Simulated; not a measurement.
**The vacancy V_F (site 2) in YF3 (Pnma) at charge +1**

Wanted: the geometry of V_F (site 2) at charge +1 in YF3 (Pnma), and the states that it brings. We take a cell of 64 host atoms with 1 F taken out.

Calculated with an electronic-structure code; plane-wave PAW DFT, PBEsol; relaxation and single points of a defect supercell at fixed charge in a uniform background.

### Step 1. Set-up

The cell holds 63 atoms: 16 Y and 47 F. Its edges and angles: a = 9.320 Å, b = 9.320 Å, c = 8.738 Å, α = 90.0°, β = 90.0°, γ = 85.6°. It derives from YF3 (space group Pnma). Nearest the centre at fractional (0.614, 0.449, 0.689): Y36 at 2.28 Å, Y40 at 2.28 Å, Y37 at 2.30 Å, F47 at 2.50 Å, F42 at 2.56 Å, F22 at 2.57 Å, F59 at 2.58 Å, F28 at 2.58 Å. The cell carries charge +1.

As a file:

```xyz
63
Lattice="6.3310 6.8394 0.0000 -6.3310 6.8394 0.0000 0.0000 0.0000 8.7381" Properties=species:S:1:pos:R:3 pbc="T T T"
Y    -2.3368    5.1295    4.1010
Y     3.9943    5.1295    4.1010
Y    -0.8287    1.7098    1.9165
Y    -0.8287    8.5492    1.9165
Y     0.8287    5.1295    2.4525
Y     0.8287   11.9689    2.4525
Y    -3.9943    8.5492    0.2680
Y     2.3368    8.5492    0.2680
F     1.0450    2.9878    1.6515
F     1.0450    9.8272    1.6515
F     2.1205    3.8515    3.8360
F     2.1205   10.6909    3.8360
F    -2.1205    7.2712    0.5330
F     4.2105    7.2712    0.5330
F    -1.0450    6.4075    2.7175
F     5.2860    6.4075    2.7175
F    -3.0192    8.5492    2.5753
F     3.3118    8.5492    2.5753
F    -0.1463    5.1295    0.3908
F    -0.1463   11.9689    0.3908
F     0.1463    1.7098    3.9782
F     0.1463    8.5492    3.9782
F    -3.3118    5.1295    1.7937
F     3.0192    5.1295    1.7937
F    -5.2860    7.2712    1.6515
F     1.0450    7.2712    1.6515
F    -4.2105    6.4075    3.8360
F     2.1205    6.4075    3.8360
F    -2.1205    2.9878    0.5330
F    -2.1205    9.8272    0.5330
F    -1.0450    3.8515    2.7175
F    -1.0450   10.6909    2.7175
Y    -2.3368    5.1295    8.4700
Y     3.9943    5.1295    8.4700
Y    -0.8287    1.7098    6.2855
Y    -0.8287    8.5492    6.2855
Y     0.8287    5.1295    6.8216
Y     0.8287   11.9689    6.8216
Y    -3.9943    8.5492    4.6370
Y     2.3368    8.5492    4.6370
F     1.0450    2.9878    6.0206
F     1.0450    9.8272    6.0206
F     2.1205    3.8515    8.2051
F     2.1205   10.6909    8.2051
F    -2.1205    7.2712    4.9020
F     4.2105    7.2712    4.9020
F    -1.0450    6.4075    7.0865
F     5.2860    6.4075    7.0865
F    -3.0192    8.5492    6.9444
F     3.3118    8.5492    6.9444
F    -0.1463    5.1295    4.7598
F    -0.1463   11.9689    4.7598
F     0.1463    1.7098    8.3472
F     0.1463    8.5492    8.3472
F    -3.3118    5.1295    6.1627
F     3.0192    5.1295    6.1627
F    -5.2860    7.2712    6.0206
F    -4.2105    6.4075    8.2051
F     2.1205    6.4075    8.2051
F    -2.1205    2.9878    4.9020
F    -2.1205    9.8272    4.9020
F    -1.0450    3.8515    7.0865
F    -1.0450   10.6909    7.0865
```

Screening for the image-charge correction: ε∞ = (2.82, 2.74, 2.68), ε0 = (10.04, 9.91, 15.72), from a response run on this crystal (DFPT, PBEsol) at that run's own cell.

The cell's shortest repeat is 8.7 Å.

### Step 2. Relaxation, PBEsol

Each atom starts 0.05 Å or so off its site in a random direction. Forces are taken at one point at (¼, ¼, ¼). The cell holds 1 electron fewer than the neutral one, with a uniform background that keeps it neutral on the whole.

File qp1.relax/input.yaml:

```yaml
crystal:
  lattice:
    - [6.33103595, 6.83936158, 0.0]
    - [-6.33103595, 6.83936158, 0.0]
    - [0.0, 0.0, 4.36903083]
  atoms:
    - { symbol: "Y", position: [0.19045052, 0.55954948, 0.93865484] }
    - { symbol: "Y", position: [0.69045052, 0.05954948, 0.93865484] }
    - { symbol: "Y", position: [0.05954948, 0.19045052, 0.43865484] }
    - { symbol: "Y", position: [0.55954948, 0.69045052, 0.43865484] }
    - { symbol: "Y", position: [0.44045052, 0.30954948, 0.56134516] }
    - { symbol: "Y", position: [0.94045052, 0.80954948, 0.56134516] }
    - { symbol: "Y", position: [0.30954948, 0.94045052, 0.06134516] }
    - { symbol: "Y", position: [0.80954948, 0.44045052, 0.06134516] }
    - { symbol: F, position: [0.30095837, 0.13589913, 0.3780092] }
    - { symbol: F, position: [0.80095837, 0.63589913, 0.3780092] }
    - { symbol: F, position: [0.44904163, 0.11410087, 0.8780092] }
    - { symbol: F, position: [0.94904163, 0.61410087, 0.8780092] }
    - { symbol: F, position: [0.36410087, 0.69904163, 0.1219908] }
    - { symbol: F, position: [0.86410087, 0.19904163, 0.1219908] }
    - { symbol: F, position: [0.38589913, 0.55095837, 0.6219908] }
    - { symbol: F, position: [0.88589913, 0.05095837, 0.6219908] }
    - { symbol: F, position: [0.38655222, 0.86344778, 0.58945129] }
    - { symbol: F, position: [0.88655222, 0.36344778, 0.58945129] }
    - { symbol: F, position: [0.36344778, 0.38655222, 0.08945129] }
    - { symbol: F, position: [0.86344778, 0.88655222, 0.08945129] }
    - { symbol: F, position: [0.13655222, 0.11344778, 0.91054871] }
    - { symbol: F, position: [0.63655222, 0.61344778, 0.91054871] }
    - { symbol: F, position: [0.11344778, 0.63655222, 0.41054871] }
    - { symbol: F, position: [0.61344778, 0.13655222, 0.41054871] }
    - { symbol: F, position: [0.11410087, 0.94904163, 0.3780092] }
    - { symbol: F, position: [0.61410087, 0.44904163, 0.3780092] }
    - { symbol: F, position: [0.13589913, 0.80095837, 0.8780092] }
    - { symbol: F, position: [0.63589913, 0.30095837, 0.8780092] }
    - { symbol: F, position: [0.05095837, 0.38589913, 0.1219908] }
    - { symbol: F, position: [0.55095837, 0.88589913, 0.1219908] }
    - { symbol: F, position: [0.19904163, 0.36410087, 0.6219908] }
    - { symbol: F, position: [0.69904163, 0.86410087, 0.6219908] }
  supercell: [1, 1, 2]
  defects: [{ vacancy: 57 }]
total_charge: 1
basis:
  ecutwfc: 420
  xc_grid: 2
hamiltonian:
  xc: pbesol
kpoints:
  mp_grid: { grid: [1, 1, 1], shift: [0.25, 0.25, 0.25] }
scf:
  occupations: { method: fixed }
  max_iter: 100
output:
  forces: true
  charged_corrections: { epsilon: [2.82, 2.74, 2.68], static_epsilon: [10.04, 9.91, 15.72] }
relax:
  f_tol: 0.02
  max_steps: 80
  random_displacement: { amplitude: 0.05, seed: 3890 }
checkpoint:
  write: "../qp1.relax.run"
  compress: false
  write_wavefunctions: true
  write_every: 100000
```

Command:

```sh
dft run input.yaml --threads 4 --pin off --max-ram 7536MiB --backend cpu --events-out ev --progress --plain --runs-dir out
```

Numbers of over 12 decimals in the logs are rounded to 6 here.

The log of the run:

```text
[... repeated set-up lines and file paths are left out, and long positions are rounded to six places ...]
Engine: dft, aarch64-unknown-linux-gnu
Pseudopotentials: kind: paw
Pseudopotential: Y, paw, valence charge 11, recommended cutoff 420 eV (normal), Y.paw
Pseudopotential: F, paw, valence charge 7, recommended cutoff 420 eV (normal), F.paw
Functional definition: PBEsol
  exchange = pbesol_x
  correlation = pbesol_c
Crystal: 63 atoms, lattice volume = 756.720 Å³
Basis set: ecut = 420 eV, 14795 PW (Γ), exchange–correlation on 128×128×120 points (8 copies of the dense FFT grid, shifted against one another)
Bands: 315, of which v1, the nominal top of the filled ones, is band 252 counted from 1 (251 counted from 0)
Symmetry: 1 space group operations
k-points: 1
Non-local potential: Y, projectors of the file, l = 0: 3, l = 1: 2, l = 2: 2, l = 3: 1
Non-local potential: F, projectors of the file, l = 0: 2, l = 1: 2, l = 2: 1
PAW form: soft (Blöchl's): semilocal exchange-correlation on the pseudo side does not see the compensation charge
PAW frozen core: Y, regenerated for the run's functional, and the local potential with it (the file was generated under x = pbe(κ = 0.804, μ = 0.219515), c = pbe(β = 0.066725))
PAW frozen core: F, regenerated for the run's functional, and the local potential with it (the file was generated under x = pbe(κ = 0.804, μ = 0.219515), c = pbe(β = 0.066725))
PAW one-centre angular grid: Y, 590 points (default); XC on 64 Gauss nodes
PAW one-centre angular grid: F, 110 points (default); XC on 64 Gauss nodes
Initial density: superposition of atomic densities (neutral atoms scaled as one to the charged cell's electrons: chi_scale 0, normalization atom), corrected by the library's trained network
Initial wavefunctions: pseudopotential atomic-orbital guess
Functional: x = pbesol(κ = 0.804, μ = 0.123457), c = pbesol(β = 0.046)
SCF iter   1: F=—  HF=-98480.022478 eV  |F-HF|=—  |Δ(HF+E_count)|=         —  Δρ=1.19e-2  dr2=1.04e0  ethr=1.77e-3  ⟨swp⟩=4.0  Hψ=859  notcnv=0  defer=60
preconditioner: auto → Resta (q_TF=auto, 2.550 Å⁻¹)  ε∞=3.8  [insulator: Δε(μ)=4.792 eV  Ē_g=17.477 eV  n_scr=218 (ndim 8)  ℏωp=29.3 eV  f_vac=0.033  ε∞_Penn≈3.8]
SCF iter   2: F=—  HF=-98479.785851 eV  |F-HF|=—  |Δ(HF+E_count)|=   2.37e-1  Δρ=2.97e-3  dr2=1.98e-1  ethr=2.06e-4  ⟨swp⟩=3.0  Hψ=481  notcnv=0  defer=61
SCF iter   3: F=—  HF=-98479.754556 eV  |F-HF|=—  |Δ(HF+E_count)|=   3.13e-2  Δρ=1.69e-3  dr2=7.62e-2  ethr=3.94e-5  ⟨swp⟩=4.0  Hψ=432  notcnv=0  defer=61
SCF iter   4: F=—  HF=-98479.746770 eV  |F-HF|=—  |Δ(HF+E_count)|=   7.79e-3  Δρ=5.19e-4  dr2=2.55e-3  ethr=1.51e-5  ⟨swp⟩=4.0  Hψ=514  notcnv=0  defer=61
SCF iter   5: F=—  HF=-98479.750113 eV  |F-HF|=—  |Δ(HF+E_count)|=   3.34e-3  Δρ=4.66e-4  dr2=9.71e-4  ethr=5.05e-7  ⟨swp⟩=3.0  Hψ=554  notcnv=0  defer=61
SCF iter   6: F=—  HF=-98479.750104 eV  |F-HF|=—  |Δ(HF+E_count)|=   8.86e-6  Δρ=1.00e-4  dr2=6.79e-5  ethr=1.93e-7  ⟨swp⟩=2.0  Hψ=491  notcnv=0  defer=61
SCF iter   7: F=-98479.750189 eV  HF=-98479.750183 eV  |F-HF|=6.14e-6  |Δ(HF+E_count)|=   7.87e-5  Δρ=2.19e-5  dr2=4.84e-6  ethr=1.98e-9  ⟨swp⟩=4.0  Hψ=997  notcnv=0
SCF 1 converged in 7 iterations: F = -98479.750189 eV  dr2 = 4.84e-6
  greatest PAW one-centre occupation: 0.993 electrons in one spin orbital (limit 2), on the Y atom at site 5 (counted from 0), in its partial waves of l = 0
relax step   1: F+E_penalty+E_count = -98479.75018896 eV  Δ(F+E_penalty+E_count) = +0.000e0 eV  max|allowed force component| = 2.588e0 eV/Å  Δτ_max = 0.0000 Å  (7 SCF iters, dr2 threshold 1.00e-5 eV, accepted)
[... the SCF cycles and remarks between the steps are left out from here to the last step ...]
relax step   2: F+E_penalty+E_count = -98481.21078712 eV  Δ(F+E_penalty+E_count) = -1.461e0 eV  max|allowed force component| = 1.040e0 eV/Å  Δτ_max = 0.1947 Å  (7 SCF iters, dr2 threshold 1.00e-4 eV, accepted)
relax step   3: F+E_penalty+E_count = -98481.49828700 eV  Δ(F+E_penalty+E_count) = -2.875e-1 eV  max|allowed force component| = 4.477e-2 eV/Å  Δτ_max = 0.2000 Å  (5 SCF iters, dr2 threshold 6.76e-5 eV, accepted)
relax step   4: F+E_penalty+E_count = -98481.49829663 eV  Δ(F+E_penalty+E_count) = -9.631e-6 eV  max|allowed force component| = 4.440e-2 eV/Å  Δτ_max = 0.0000 Å  (4 SCF iters, accepted)
SCF iter   1: F=—  HF=-98481.500824 eV  |F-HF|=—  |Δ(HF+E_count)|=         —  Δρ=1.10e-3  dr2=4.37e-3  ethr=1.08e-5  ⟨swp⟩=5.0  Hψ=649  notcnv=0  defer=61
SCF iter   2: F=—  HF=-98481.500033 eV  |F-HF|=—  |Δ(HF+E_count)|=   7.91e-4  Δρ=5.39e-4  dr2=1.03e-3  ethr=8.67e-7  ⟨swp⟩=1.0  Hψ=336  notcnv=0  defer=61
SCF iter   3: F=—  HF=-98481.499929 eV  |F-HF|=—  |Δ(HF+E_count)|=   1.04e-4  Δρ=1.20e-4  dr2=7.50e-5  ethr=2.05e-7  ⟨swp⟩=2.0  Hψ=427  notcnv=0  defer=60
SCF iter   4: F=—  HF=-98481.501100 eV  |F-HF|=—  |Δ(HF+E_count)|=   1.17e-3  Δρ=4.90e-5  dr2=1.28e-5  ethr=1.49e-8  ⟨swp⟩=2.0  Hψ=496  notcnv=0  defer=57
SCF iter   5: F=—  HF=-98481.501101 eV  |F-HF|=—  |Δ(HF+E_count)|=   5.90e-7  Δρ=1.03e-5  dr2=8.79e-7  ethr=2.54e-9  ⟨swp⟩=2.0  Hψ=482  notcnv=0  defer=57
SCF iter   6: F=—  HF=-98481.501101 eV  |F-HF|=—  |Δ(HF+E_count)|=   5.92e-7  Δρ=4.93e-6  dr2=1.27e-7  ethr=1.74e-10  ⟨swp⟩=2.0  Hψ=482  notcnv=0  defer=57
SCF iter   7: F=-98481.501101 eV  HF=-98481.501101 eV  |F-HF|=1.26e-8  |Δ(HF+E_count)|=   2.29e-8  Δρ=1.54e-6  dr2=1.66e-8  ethr=1.98e-11  ⟨swp⟩=4.0  Hψ=846  notcnv=0
SCF 5 converged in 7 iterations: F = -98481.501101 eV  dr2 = 1.66e-8
relax step   5: F+E_penalty+E_count = -98481.50110133 eV  Δ(F+E_penalty+E_count) = -2.805e-3 eV  max|allowed force component| = 6.114e-3 eV/Å  Δτ_max = 0.0307 Å  (7 SCF iters, accepted)
NSCF: frozen V_eff on 1 k-points
the band table was solved once a step of the walk had ended and its energy, with any forces and stress, was formed, with the checks that follow a solve (1337 applications of the Hamiltonian). They found nothing against the state; [...]
SCF converged after 7 iterations
Free energy (F): -98481.501101 eV
Harris-Foulkes:  -98481.501101 eV  (|F-HF|=1.26e-8)
Internal energy: -98481.501101 eV  (E = F + TS)
E sigma→0 (E₀):  -98481.501101 eV
Fermi energy:    5.441770 eV
--- Per-component energies (eV) ---
  E_band       = -2590.698246
  E_kinetic    = 14576.796580
  E_local      = -32689.275729  (includes V_loc(G=0)·N_el)
  E_nonlocal   = 4279.744637
  E_hartree    = 11587.259078
  E_xc         = -6463.901865
  E_vxc        = -7965.298342  (∫ρ·V_xc dr)
  E_paw        = -53477.284158  (= ΣΔE_a)
  E_vpaw       = -3967.281232  (= ΣTr[D̂ρ^β])
  E_aug_tail   = 0.096175  (compensation charges beyond the density's cutoff)
  E_ewald      = -36299.310987
  E_core_change = 4.375168  (= ΣΔE_core)
  E_smearing   = -0.000000  (= −TS)
  E_closure    = 0.000000  (closes the sum)
  E_deformation_potential = 16.824090  (in the stress; not in F)
  Σ components = -98481.501101   (vs F -98481.501101, Δ=0.00e0)
--- Forces (eV/Å), atoms counted from 1 ---
  atom   1  Y      0.00195783     0.00079991     0.00080773
  atom   2  Y     -0.00197637    -0.00058938     0.00036572
  [... 19 atoms left out ...]
  atom  22  F      0.00118223     0.00071162    -0.00018810
  [... 5 atoms left out ...]
  atom  28  F     -0.00110763    -0.00114037     0.00123968
  [... 7 atoms left out ...]
  atom  36  Y      0.00355013    -0.00116949    -0.00137812
  atom  37  Y     -0.00340813     0.00570974     0.00084132
  [... 2 atoms left out ...]
  atom  40  Y     -0.00461276     0.00045144     0.00317317
  [... 1 atom left out ...]
  atom  42  F      0.00007405     0.00040515     0.00032212
  [... 4 atoms left out ...]
  atom  47  F      0.00608785    -0.00202283    -0.00255117
  [... 2 atoms left out ...]
  atom  50  F      0.00161625     0.00017219     0.00082656
  atom  51  F     -0.00062217    -0.00128727    -0.00040750
  [... 7 atoms left out ...]
  atom  59  F      0.00055848    -0.00029841    -0.00109487
  [... 4 atoms left out ...]
  max |Σ_I F_I| component: 4.17e-5 eV/Å
--- Charged-cell corrections in eV (Makov–Payne, q = +1.000 e, ε = [10.040, 9.910, 15.720]) ---
  F (periodic)     = -98481.501101  (uncorrected; the corrections below are reported, never added to it)
  E_corr1          = +0.187644  (monopole, q²α_M/2ε̄L, of the cell on which ε is isotropic)
  F Makov-Payne    = -98481.313457  (F + E_corr1; no measured alignment; for a localised charge, not one spread in a band: unchecked)
  no potential alignment in this run, which stands beside a crystal: run the host's input off dft write-host-input, and read the two finished runs by dft place-levels (neither reads a slab, a wire or a sheet, whose cell leaves a vacuum)
--- Band table (eV) ---
  k-point 0: bands = ["-33.1626", "-33.1109", "-33.0956", "-33.0874", [... 307 left out ...] "15.4383", "15.4664", "15.5044", "15.5430"]
--- Relaxed structure (5 steps of the walk, 5 accepted, 0 SCFs on fresh bases) ---
  F+E_penalty+E_count = -98481.50110133 eV   max|allowed force component| = 6.114e-3 eV/Å
  atoms:
    - { symbol: Y, position: [0.194110, 0.560150, 0.470470] }
    - { symbol: Y, position: [0.690998, 0.060985, 0.468995] }
    [... 19 atoms left out ...]
    - { symbol: F, position: [0.628210, 0.601523, 0.474166] }
    [... 5 atoms left out ...]
    - { symbol: F, position: [0.634072, 0.309685, 0.456752] }
    [... 7 atoms left out ...]
    - { symbol: Y, position: [0.557503, 0.705282, 0.721604] }
    - { symbol: Y, position: [0.429942, 0.296856, 0.785167] }
    [... 2 atoms left out ...]
    - { symbol: Y, position: [0.820449, 0.440469, 0.522173] }
    [... 1 atom left out ...]
    - { symbol: F, position: [0.791427, 0.625274, 0.694272] }
    [... 4 atoms left out ...]
    - { symbol: F, position: [0.416538, 0.534903, 0.797633] }
    [... 2 atoms left out ...]
    - { symbol: F, position: [0.877964, 0.365859, 0.784973] }
    - { symbol: F, position: [0.367991, 0.385952, 0.547054] }
    [... 7 atoms left out ...]
    - { symbol: F, position: [0.634723, 0.309985, 0.922027] }
    [... 4 atoms left out ...]
```

Wall time 56 s (4 threads of Arm Neoverse V2, shared host); peak memory 1.7 GiB.

The steps of the relaxation:

```csv
step,energy less that of the first step (eV),largest force component (eV/Å)
1,0.0000,2.5881
2,-1.4606,1.0401
3,-1.7481,0.0448
4,-1.7481,0.0444
5,-1.7509,0.0061
```

The atoms that moved most (Å, from the sites as typed, ahead of the random displacement, the mean shift of all atoms taken out):

```csv
atom,dx,dy,dz,length
F47,0.294,0.098,-0.116,0.331
F22,0.021,-0.140,0.166,0.218
F28,-0.068,0.046,0.156,0.176
F59,-0.066,0.052,-0.147,0.170
Y37,0.013,-0.160,0.040,0.166
F42,0.006,-0.139,0.047,0.147
Y36,-0.108,0.086,0.021,0.140
Y40,0.068,0.073,-0.073,0.124
```

The largest force component ends at 0.0061 eV/Å, within the tolerance of 0.02 eV/Å. The energy fell by 1.75 eV, counted from the randomly displaced start.

Neighbours of the ideal centre at the end:

```csv
atom,distance (Å)
F47,2.169
F22,2.364
F28,2.409
Y40,2.410
F59,2.413
F42,2.419
Y36,2.422
Y37,2.457
```

(Part 1 of 2 ends here.)

[Logs are printed without paths, hosts, clocks, repeated set-up lines and the standing remarks that a program may print on its own settings, such as how far it seeks lower states.]

[Hosts, paths, dates, database ids (printed as entryN), source tags and the programs' standing remarks are cut or masked in the printed files.]

[A defect's name tells the site on which it was built; relaxed atoms can leave that site.]

[For some hosts the program warned that the k-mesh of the response run may be too coarse for force constants and the static dielectric constant; such warnings are not shown here.]
